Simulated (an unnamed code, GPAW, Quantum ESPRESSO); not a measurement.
**Bands by layer and vacuum level of monolayer TlBr**

Aim: the bands that angle-resolved photoemission would see on monolayer TlBr, and the vacuum level. Spin–orbit coupling is left out of the bands unless a step names it.

Calculated with the unnamed code, Quantum ESPRESSO 7.5 and GPAW 26.7.0; DFT, LDA, plane-wave PAW, default files, scalar-relativistic, in the first sound run; inputs show where later runs differ.

Most raw output is cut from this account.

## (1) The structure

Symmetry: Cmcm, No. 63, orthorhombic system. Conventional cell: a = 4.420 Å, b = 12.445 Å, c = 4.972 Å, α = 90.00°, β = 90.00°, γ = 90.00°. Tl has 5 Br at 3.14 to 3.34 Å nearest. Br has 5 Tl at 3.14 to 3.34 Å nearest. Farther neighbours and most contacts between anions are not listed.

## (2) The crystal that the slab is cut from

The crystal itself, as given and without relaxation, is the reference for what the surface changes.

input.yaml reads:

```yaml
crystal:
  lattice:
    - [2.2097536695, -6.2222708063, 0.0]
    - [2.2097536695, 6.2222708063, 0.0]
    - [0.0, 0.0, 4.97175822]
  atoms:
    - { symbol: Tl, position: [0.61106565, 0.38893435, 0.25] }
    - { symbol: Tl, position: [0.38893435, 0.61106565, 0.75] }
    - { symbol: Br, position: [0.136743, 0.863257, 0.75] }
    - { symbol: Br, position: [0.863257, 0.136743, 0.25] }
kpoints:
  mp_grid: { grid: [8, 8, 6] }
scf:
  occupations: { method: fermi_dirac, width: 0.02 }
  n_extra_bands: 12
hamiltonian:
  xc: lda
  pseudopotentials: { kind: paw }
output:
  forces: true
  stress: true
  efg: { contact_densities: true }
  dos:
    projected: true
    de: 0.05
    e_range: [-30, 12]
    nscf_kmesh: { grid: [10, 10, 8] }
```

Launch:

```
$ dft run input.yaml --threads 8 --pin off --max-ram 14336MiB --backend cpu --events-out ev --progress --plain --runs-dir out
```

Run time: 11 s. Hardware: 8 threads of Arm Neoverse N1, shared host; peak memory 0.74 GiB; 79 s of CPU time.

This step gave:

```
free energy                                    : -27683.7075 eV
Fermi energy                                   : 4.899 eV
symmetry operations                            : 8
pressure                                       : -2.665 GPa
gap on the k-mesh                              : 2.197 eV
zero of energy                                 : valence-band maximum
share of occupied states in no projected shell : 0.0013 of the occupied states in the window
```

Recipe: projected DOS times atomic cross section and asymmetry factor (unpolarised light, 54.7° from the beam), occupied states only, Fermi edge at 20 K, a Lorentzian width of 0.2 eV growing by 0.08 eV per eV of binding energy, and a resolution of 0.15 eV. Curves are cut 10 eV under the photon energy, above any shell that the free atom's threshold puts out of reach, or at the lower edge of the window: 8.7 eV at 21.2 eV, 15.1 eV at 40.8 eV, 15.1 eV at 900 eV, 15.1 eV at 1486.7 eV and 15.1 eV at 5414.7 eV. Matrix elements of the solid and inelastic losses aren't modelled, nor non-dipole terms, which matter above 3 keV.

Share of each shell in the spectrum's area (%), by photon energy:

| shell | 21.2 eV | 40.8 eV | 900 eV | 1486.7 eV | 5414.7 eV |
| --- | --- | --- | --- | --- | --- |
| Tl 6s | 2.2 | 0.1 | 1.9 | 1.9 | 4.0 |
| Tl 6p | 2.6 | 0.2 | 0.4 | 0.4 | 0.9 |
| Tl 5d | 0.0 | 97.2 | 77.0 | 80.4 | 79.3 |
| Br 4s | 0.0 | 0.2 | 6.2 | 5.7 | 8.0 |
| Br 4p | 95.2 | 2.2 | 14.4 | 11.5 | 7.9 |

## (3) Relaxing the atoms

System of this step: TlBr. The cell holds 4 atoms: 2 Tl and 2 Br. Its edges and angles: a = 4.972 Å, b = 4.420 Å, c = 18.458 Å, α = 90.0°, β = 90.0°, γ = 90.0°. It derives from TlBr. How the cell was made: sheets cut from a layered crystal; 1 sheet. Regions: L1, 2 atoms (1 Br and 1 Tl); L2, 2 atoms (1 Tl and 1 Br). Vacuum lies along c.

The cut or typed positions aren't at rest, and spectra shift with geometry, so the relaxation comes first. A dispersion term is on. Its parameters are those fitted for PBE, a rough choice beside LDA, which binds strongly by itself.

input.yaml reads:

```yaml
crystal:
  lattice:
    - [4.97175822, 0.0, 0.0]
    - [0.0, 4.419507339, 0.0]
    - [0.0, 0.0, 18.4579486]
  atoms:
    - { symbol: Tl, position: [0.25, 0.0, 0.593670989] }
    - { symbol: Br, position: [0.75, 0.5, 0.576359052] }
    - { symbol: Br, position: [0.25, 0.0, 0.423640948] }
    - { symbol: Tl, position: [0.75, 0.5, 0.406329011] }
kpoints:
  mp_grid: { grid: [4, 6, 1] }
scf:
  occupations: { method: fermi_dirac, width: 0.02 }
  n_extra_bands: 8
hamiltonian:
  xc: lda
  pseudopotentials: { kind: paw }
  dispersion: d3bj
output:
  forces: true
  write_potential: true
  volumetric_format: []
relax:
  f_tol: 0.03
  max_steps: 45
  cell: { fix: [c, alpha, beta] }
```

Elapsed: 16 s, on 8 threads; peak memory 0.87 GiB.

Step by step:

| step | energy less that of the first step (eV) | largest force component (eV/Å) | pressure (GPa) | volume (Å³) |
| --- | --- | --- | --- | --- |
| 1 | 0.0000 | 0.2863 | -0.76 | 405.57 |
| 2 | -0.1212 | 0.1422 | -0.66 | 391.46 |
| 3 | -0.2083 | 0.2541 | 0.23 | 361.21 |
| 4 | -0.2313 | 0.0637 | -0.03 | 361.48 |
| 5 | -0.2468 | 0.0343 | -0.10 | 356.97 |
| 6 | -0.2528 | 0.0282 | -0.04 | 348.96 |
| 7 | -0.2541 | 0.0227 | -0.03 | 349.01 |
| 8 | -0.2550 | 0.0033 | 0.00 | 349.89 |
| 9* | -0.2526 | 0.0034 | 0.00 | 349.89 |

Relaxation steps marked * repeat the geometry before them on a plane-wave basis chosen anew for their cell, so energy and pressure can jump there.

Forces are held to the 8 operations that the run works with; a distortion that breaks them can't arise in this run.

| cell as run | before | after | change |
| --- | --- | --- | --- |
| a (Å) | 4.972 | 4.367 | -12.2 % |
| b (Å) | 4.420 | 4.341 | -1.8 % |

The atoms that moved most (Å, along periodic axes as changes of fractional coordinates times the final cell, across vacuum about the mean position):

| atom | dx | dy | dz | length |
| --- | --- | --- | --- | --- |
| Br3 | 0.000 | 0.000 | 0.216 | 0.216 |
| Br2 | 0.000 | 0.000 | -0.216 | 0.216 |
| Tl4 | 0.000 | 0.000 | -0.065 | 0.065 |
| Tl1 | 0.000 | 0.000 | 0.065 | 0.065 |

Final coordinates:

```xyz
4
Lattice="4.3671 0.0000 0.0000 0.0000 4.3407 0.0000 0.0000 0.0000 18.4579" Properties=species:S:1:pos:R:3
Tl    1.0918    0.0000   11.0229
Br    3.2753    2.1704   10.4226
Br    1.0918    0.0000    8.0354
Tl    3.2753    2.1704    7.4350
```

A gap read on the k-mesh alone can miss the band edges.

This step gave:

```
free energy                                                         : -27684.2119 eV
Fermi energy                                                        : -0.2505 eV
pressure                                                            : -9.82e-4 GPa
gap on the k-mesh                                                   : 2.918 eV
ionisation potential, upper face                                    : 5.355 eV
upper vacuum level less the lowest empty level (Kohn–Sham affinity) : 2.437 eV
ionisation potential, lower face                                    : 5.355 eV
```

The relaxation ends with a largest force component of 0.0034 eV/Å.

## (4) Layer-resolved bands, DOS and potential

The main run: bands along the zone's path, the projected DOS and the planar potential.

input.yaml reads:

```yaml
crystal:
  lattice:
    - [4.3670865078, 0.0, 0.0]
    - [0.0, 4.3407141736, 0.0]
    - [0.0, 0.0, 18.4579486]
  atoms:
    - { symbol: Tl, position: [0.25, 0.0, 0.5971911391] }
    - { symbol: Br, position: [0.75, 0.5, 0.5646653521] }
    - { symbol: Br, position: [0.25, 0.0, 0.4353346479] }
    - { symbol: Tl, position: [0.75, 0.5, 0.4028088609] }
kpoints:
  mp_grid: { grid: [6, 6, 1] }
scf:
  occupations: { method: fermi_dirac, width: 0.02 }
  n_extra_bands: 9
hamiltonian:
  xc: lda
  pseudopotentials: { kind: paw }
output:
  forces: true
  write_potential: true
  volumetric_format: []
  efg: { contact_densities: true }
  dos:
    projected: true
    de: 0.05
    e_range: [-30, 12]
    method: { smearing: { sigma: 0.12, scheme: gaussian } }
  eigenstates:
    kpoints:
      - [0.5, 0.0, 0.0]
      - [0.45833333, 0.0, 0.0]
      - [0.41666667, 0.0, 0.0]
      - [0.375, 0.0, 0.0]
      - [0.33333333, 0.0, 0.0]
      - [0.29166667, 0.0, 0.0]
      # [... 40 more points ...]
      - [0.5, 0.08333333, 0.0]
      - [0.5, 0.04166667, 0.0]
    e_range: [-8.0, 6.0]
    unfold:
      supercell_matrix: [[1, 0, 0], [0, 1, 0], [0, 0, 1]]
      layers: { axis: 3, edges: [0.1861, 0.44293, 0.540021, 0.540121, 0.8139] }
```

It took 8.2 s on 8 threads; peak memory 0.91 GiB; 54 s of CPU time.

Numbers from this step:

```yaml
free_energy: -27683.4498 eV
fermi_energy: -0.2504 eV
share_of_occupied_states_in_no_projected_shell: 0.0018 of the occupied states in the window
ionisation_potential_upper_face: 5.278 eV
upper_vacuum_level_less_the_lowest_empty_level_kohn_sham_affinity: 2.491 eV
ionisation_potential_lower_face: 5.278 eV
gap_on_the_path: 2.787 eV
```

A(k,E), total over k along the path and E. Zero: valence-band maximum.

Ten even steps from '_' (0.03 eV⁻¹) to '@' (6.43 eV⁻¹), each cell a mean:
```
::----::--::......::::::----::----____::==%%@@##==::__..==--
##==--==--..________::==--==##**----==::::======..--==----**
..::::..::::::::::::::..::::....::....==--____..==--__..::..
__..::==..____________----::______::==..__________::==::____
==--::....::::..::::::..::::======::__________________--====
____________________________..______________________________
____________________________________________________________
____________________________________________________________
____________________________________________________________
____________________________________________________________
======--::::::::::::::--==========..__________________--====
______..::..________::::__________----____________..==::____
++++==--::====----==::::--++++++==--++++++======++++==--==++
======++==--::::::::==========++++==::==--____..====::++++==
____..::--==++++++==--::::________::==..::======..::==..____
__________..........__________________==--..__..==--________
________________________________________..======____________
__________..::::::::______________________::==..____________
______..::..________::..______________::==::..--==..________
....::::::::::..::::::::--::....::====::__________====--..__
==--::..________________..::------..__________________::--==
____________________________________________________________
```
Columns: k along the path (Å⁻¹) from 0 to 2.89; rows upwards: E (eV) from -6.23 to 5.45.

A(k,E), top over k along the path and E. Zero: valence-band maximum.

Ten even steps from '_' (0.01 eV⁻¹) to '@' (2.83 eV⁻¹), each cell a mean:
```
::----::::::______..::::::--::----____::++%%@@##++::__..==--
##==--==::..________::==--==****----==--::======..--==----**
..::::....::::::::::::..::::....::....----____..==::__::::..
__..::--..____________----::______::==..__________::==::____
==--::....::::..::::::....::======::__________________--====
____________________________..______________________________
____________________________________________________________
____________________________________________________________
____________________________________________________________
____________________________________________________________
======--::::......::::--==========..__________________::====
______..::..________::..__________----____________..==::____
====--::::--==----==::::--======----======------==++----====
------====::..::::::--==--------==--::==--____..==--::====--
____..::::--==++====--::..________::==..::======..::==..____
____________........__________________----____..--::________
________________________________________..====--____________
__________..::::::::______________________::==..____________
______..::..________::..______________::==::..--==..________
__..::::::::......::::::::::....::--==::__________--==--..__
==--::..________________..::----::..__________________::----
____________________________________________________________
```
Columns: k along the path (Å⁻¹) from 0 to 2.89; rows upwards: E (eV) from -6.23 to 5.45.

A(k,E), middle over k along the path and E. Zero: valence-band maximum.

Ten even steps from '_' (0.01 eV⁻¹) to '@' (1.33 eV⁻¹), each cell a mean:
```
::::::::::..______..::::::::..::--____..--**##++--..__..--::
**--::::..__________..::::--++++::::--..::======..::::::--++
..::::__::::......::::__..::........__----____..==::__....__
__..::==..____________--::..______::==..__________::==..____
--::::....::............::::------::__________________------
____________________________________________________________
____________________________________________________________
____________________________________________________________
____________________________________________________________
....________________________________________________________
++++++==--------------==++++++++++..__________________--++++
____....--..______..::::....______==--____________..==::____
####++----==========----++######****################****####
%%########==::::::--**######%%@@@@**==**==..__..++++==%%@@%%
__..--==++##%%%%%%##**==--..______==**..::======..--##::____
__________::------::..______________..**++....::**==________
________________________________________::**##**..__________
__________..........______________________--==::____________
______..::..__..____::..______________::==::..--==..________
....::--::::::::::::::----::....::==++--__________====--....
==--::..______________..::--====--..__________________::--==
____________________________________________________________
```
Columns: k along the path (Å⁻¹) from 0 to 2.89; rows upwards: E (eV) from -6.23 to 5.45.

Peaks of A(k,E) at the labelled points: for each region the eleven nearest the zero at most, each over 6 % of that point's highest, and the highest may be left out; weight and spread sum the levels within three half widths or 0.3 eV, so near peaks share levels. Peaks of the spectral function, the first 40 of 87 rows:

| point | weight on | E (eV) | A (1/eV) | weight near the peak | rms spread of levels (eV) |
| --- | --- | --- | --- | --- | --- |
| X | total | -5.33 | 7.872 | 2 | 0 |
| X | total | -1.63 | 8.255 | 2 | 0 |
| X | total | -1.23 | 8.22 | 2 | 0 |
| X | total | 0.01 | 7.947 | 2 | 0 |
| X | total | 3.01 | 7.961 | 2 | 0 |
| X | total | 4.61 | 8.352 | 2 | 0 |
| X | total | 4.95 | 8.363 | 2 | 0 |
| X | top | -5.33 | 3.311 | 0.841 | 0 |
| X | top | -1.63 | 2.74 | 0.658 | 0 |
| X | top | -1.23 | 3.315 | 0.812 | 0 |
| X | top | 0.01 | 3.302 | 0.831 | 0 |
| X | top | 3.01 | 3.52 | 0.884 | 0 |
| X | top | 4.61 | 3.612 | 0.864 | 0 |
| X | top | 4.95 | 3.716 | 0.89 | 0 |
| X | middle | -5.33 | 1.75 | 0.444 | 0 |
| X | middle | -1.63 | 3.09 | 0.756 | 0 |
| X | middle | -1.23 | 2.367 | 0.57 | 0 |
| X | middle | 0.01 | 1.917 | 0.482 | 0 |
| X | middle | 3.01 | 1.266 | 0.318 | 0 |
| X | middle | 4.61 | 1.574 | 0.38 | 0 |
| X | middle | 4.95 | 1.342 | 0.318 | 0 |
| Γ | total | -4.73 | 3.998 | 1 | 0 |
| Γ | total | -3.73 | 4.036 | 1 | 0 |
| Γ | total | -2.59 | 4.317 | 1 | 0 |
| Γ | total | -2.19 | 7.691 | 2 | 0.02 |
| Γ | total | -1.43 | 7.766 | 2 | 0.015 |
| Γ | total | -0.13 | 4.028 | 1 | 0 |
| Γ | total | 2.91 | 3.959 | 1 | 0 |
| Γ | total | 4.21 | 4.043 | 1 | 0 |
| Γ | top | -4.73 | 1.599 | 0.4 | 0 |
| Γ | top | -3.73 | 1.818 | 0.452 | 0 |
| Γ | top | -2.59 | 1.406 | 0.319 | 0 |
| Γ | top | -2.19 | 3.033 | 0.791 | 0.02 |
| Γ | top | -1.43 | 3.362 | 0.868 | 0.015 |
| Γ | top | -0.13 | 1.468 | 0.364 | 0 |
| Γ | top | 2.91 | 1.697 | 0.429 | 0 |
| Γ | top | 4.21 | 1.638 | 0.407 | 0 |
| Γ | middle | -4.73 | 0.997 | 0.25 | 0 |
| Γ | middle | -3.73 | 0.599 | 0.145 | 0 |
| Γ | middle | -2.59 | 1.644 | 0.39 | 0 |

The DOS has structure finer than the step of the table below, so its rows give means over 1 eV, whole bins alone (the curve runs from -15.9 to 6.84 eV). Peaks (eV: height): total -13.8: 12.3, -9.7: 69.7; Tl 5d -9.7: 69.1; Br 4p -2.1: 5.93, -1.7: 5.36, -1.3: 6.71, -0.2: 3.60; Tl 6s -5.2: 2.92, -1.3: 0.809, -0.5: 1.41, -0.2: 1.41; Tl 6p 3.3: 4.98, 4.5: 5.88, 5.0: 4.36, 5.7: 4.63.

The DOS by E, zero at the valence-band maximum; means over each step; values in states/eV/cell:

| E (eV) | total | Tl 5d | Br 4p | Tl 6s | Tl 6p | Br 4s |
| --- | --- | --- | --- | --- | --- | --- |
| -15 | 0 | 0 | 0 | 0 | 0 | 0 |
| -14 | 3.92 | 0.0645 | 0.00270 | 0.0583 | 0.428 | 3.36 |
| -13 | 0.0824 | 0.00185 | 2.9e-5 | 3.9e-4 | 0.00709 | 0.0730 |
| -12 | 0 | 0 | 0 | 0 | 0 | 0 |
| -11 | 0 | 0 | 0 | 0 | 0 | 0 |
| -10 | 16.1 | 16.0 | 0.0935 | 0.00255 | 0.00863 | 0.0335 |
| -9 | 3.86 | 3.82 | 0.0119 | 7.5e-4 | 0.00277 | 0.0266 |
| -8 | 0 | 0 | 0 | 0 | 0 | 0 |
| -7 | 0 | 0 | 0 | 0 | 0 | 0 |
| -6 | 0.0217 | 1.4e-4 | 0.00798 | 0.0133 | 6.0e-5 | 1.3e-4 |
| -5 | 3.28 | 0.0142 | 1.05 | 2.06 | 0.0914 | 0.0549 |
| -4 | 0.708 | 0.00169 | 0.155 | 0.495 | 0.0161 | 0.0390 |
| -3 | 1.20 | 0.0105 | 0.868 | 0.0409 | 0.272 | 0.00374 |
| -2 | 4.64 | 0.0396 | 3.78 | 0.108 | 0.680 | 0.0165 |
| -1 | 3.85 | 0.0323 | 3.10 | 0.442 | 0.245 | 0.00930 |
| 0 | 2.30 | 0.00842 | 1.46 | 0.627 | 0.174 | 0.00916 |
| 1 | 0 | 0 | 0 | 0 | 0 | 0 |
| 2 | 0 | 0 | 0 | 0 | 0 | 0 |
| 3 | 1.92 | 9.3e-4 | 0.0701 | 0.0388 | 1.61 | 0.146 |
| 4 | 2.78 | 0.00253 | 0.272 | 0.0362 | 2.17 | 0.147 |
| 5 | 4.16 | 0.00241 | 0.510 | 0.0413 | 3.19 | 0.0464 |
| 6 | 4.41 | 0.00150 | 0.389 | 0.00648 | 2.14 | 0.0137 |

(Part 1 of 3 ends here.)

[Logs are printed without paths, hosts, clocks, repeated set-up lines and the standing remarks that a program may print on its own settings, such as how far it seeks lower states.]

[Hosts, paths, dates, database ids (printed as entryN), source tags and the programs' standing remarks are cut or masked in the printed files.]

[Maps of the electrostatic potential energy from the unnamed code leave out the sawtooth potential of an applied field or a dipole correction, so their vacuum need not be flat; work functions include it.]
